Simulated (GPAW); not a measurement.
TiO2 (Anatase), treated twice.

Symmetry: I4_1/amd, No. 141, tetragonal system. The conventional cell has a = 3.784 Å, b = 3.784 Å, c = 9.515 Å, α = 90.00°, β = 90.00°, γ = 90.00°. Nearest to Ti lie 6 O at 1.93 to 1.98 Å. Nearest to O lie 3 Ti at 1.93 to 1.98 Å. Farther neighbours and most contacts between anions are not listed.

```cif
data_structure
_symmetry_space_group_name_H-M 'P 1'
_symmetry_Int_Tables_number 1
_cell_length_a 5.4582
_cell_length_b 5.4582
_cell_length_c 5.4582
_cell_angle_alpha 139.435
_cell_angle_beta 139.435
_cell_angle_gamma 58.713
_cell_volume 68.13
loop_
_atom_site_label
_atom_site_type_symbol
_atom_site_fract_x
_atom_site_fract_y
_atom_site_fract_z
_atom_site_occupancy
Ti1 Ti 0.00000 0.00000 0.00000 1
Ti2 Ti 0.75000 0.25000 0.50000 1
O3 O 0.20810 0.20810 0.00000 1
O4 O 0.95810 0.45810 0.50000 1
O5 O 0.54190 0.04190 0.50000 1
O6 O 0.79190 0.79190 0.00000 1
```

The cell and positions come from the Crystallography Open Database and are kept as given unless a step says otherwise.

The first (GPAW, G0W0 on LDA, PAW, 4×4×4 mesh, 39 bands, screening to 40 eV, Godby-Needs plasmon pole) moved the gap on the mesh from 2.07 eV to 4.44 eV.

**Question.** What gap does the second give (GPAW, G0W0 on LDA, PAW, 4×4×4 mesh, 39 bands, screening to 40 eV, full frequency, Hilbert transform)?

4.38 eV, that is −0.07 eV from the first. These two treatments agree here; that need not hold for other pole counts or grids.

These stock PAW sets were not made for GW.

In the G0W0 run levels were corrected at 3 k points alone, so a gap called «on the mesh» is the least over those, and an edge elsewhere would be missed.

Measured cost of this study's runs, whether or not they are used above (GPAW, LDA, TiO2, 6 atoms, k-mesh 4×4×4, cutoff 600 eV), all on 4 MPI ranks of Arm Neoverse V2, shared host:

| run | bands | screening cutoff | frequencies | wall time |
| --- | --- | --- | --- | --- |
| states at fixed density | 49 | – | – | 13 s |
| G0W0 | 39 | 40 eV | plasmon pole | 30 s |
| G0W0 | 39 | 40 eV | full frequency | 41 s |

Each time is that of one step. Some steps read the files of earlier runs, which need not all be listed here.

[Paths, hosts, dates, memory and timing lines, banners, echoed tables and standing remarks are left out of the program output.]

[Logs are printed without paths, hosts, clocks, repeated set-up lines and the standing remarks that a program may print on its own settings, such as how far it seeks lower states.]

[Runs of the session that timed out or met a known fault of the program may be left out.]

[Hosts, paths, dates, database ids (printed as entryN), source tags and the programs' standing remarks are cut or masked in the printed files.]
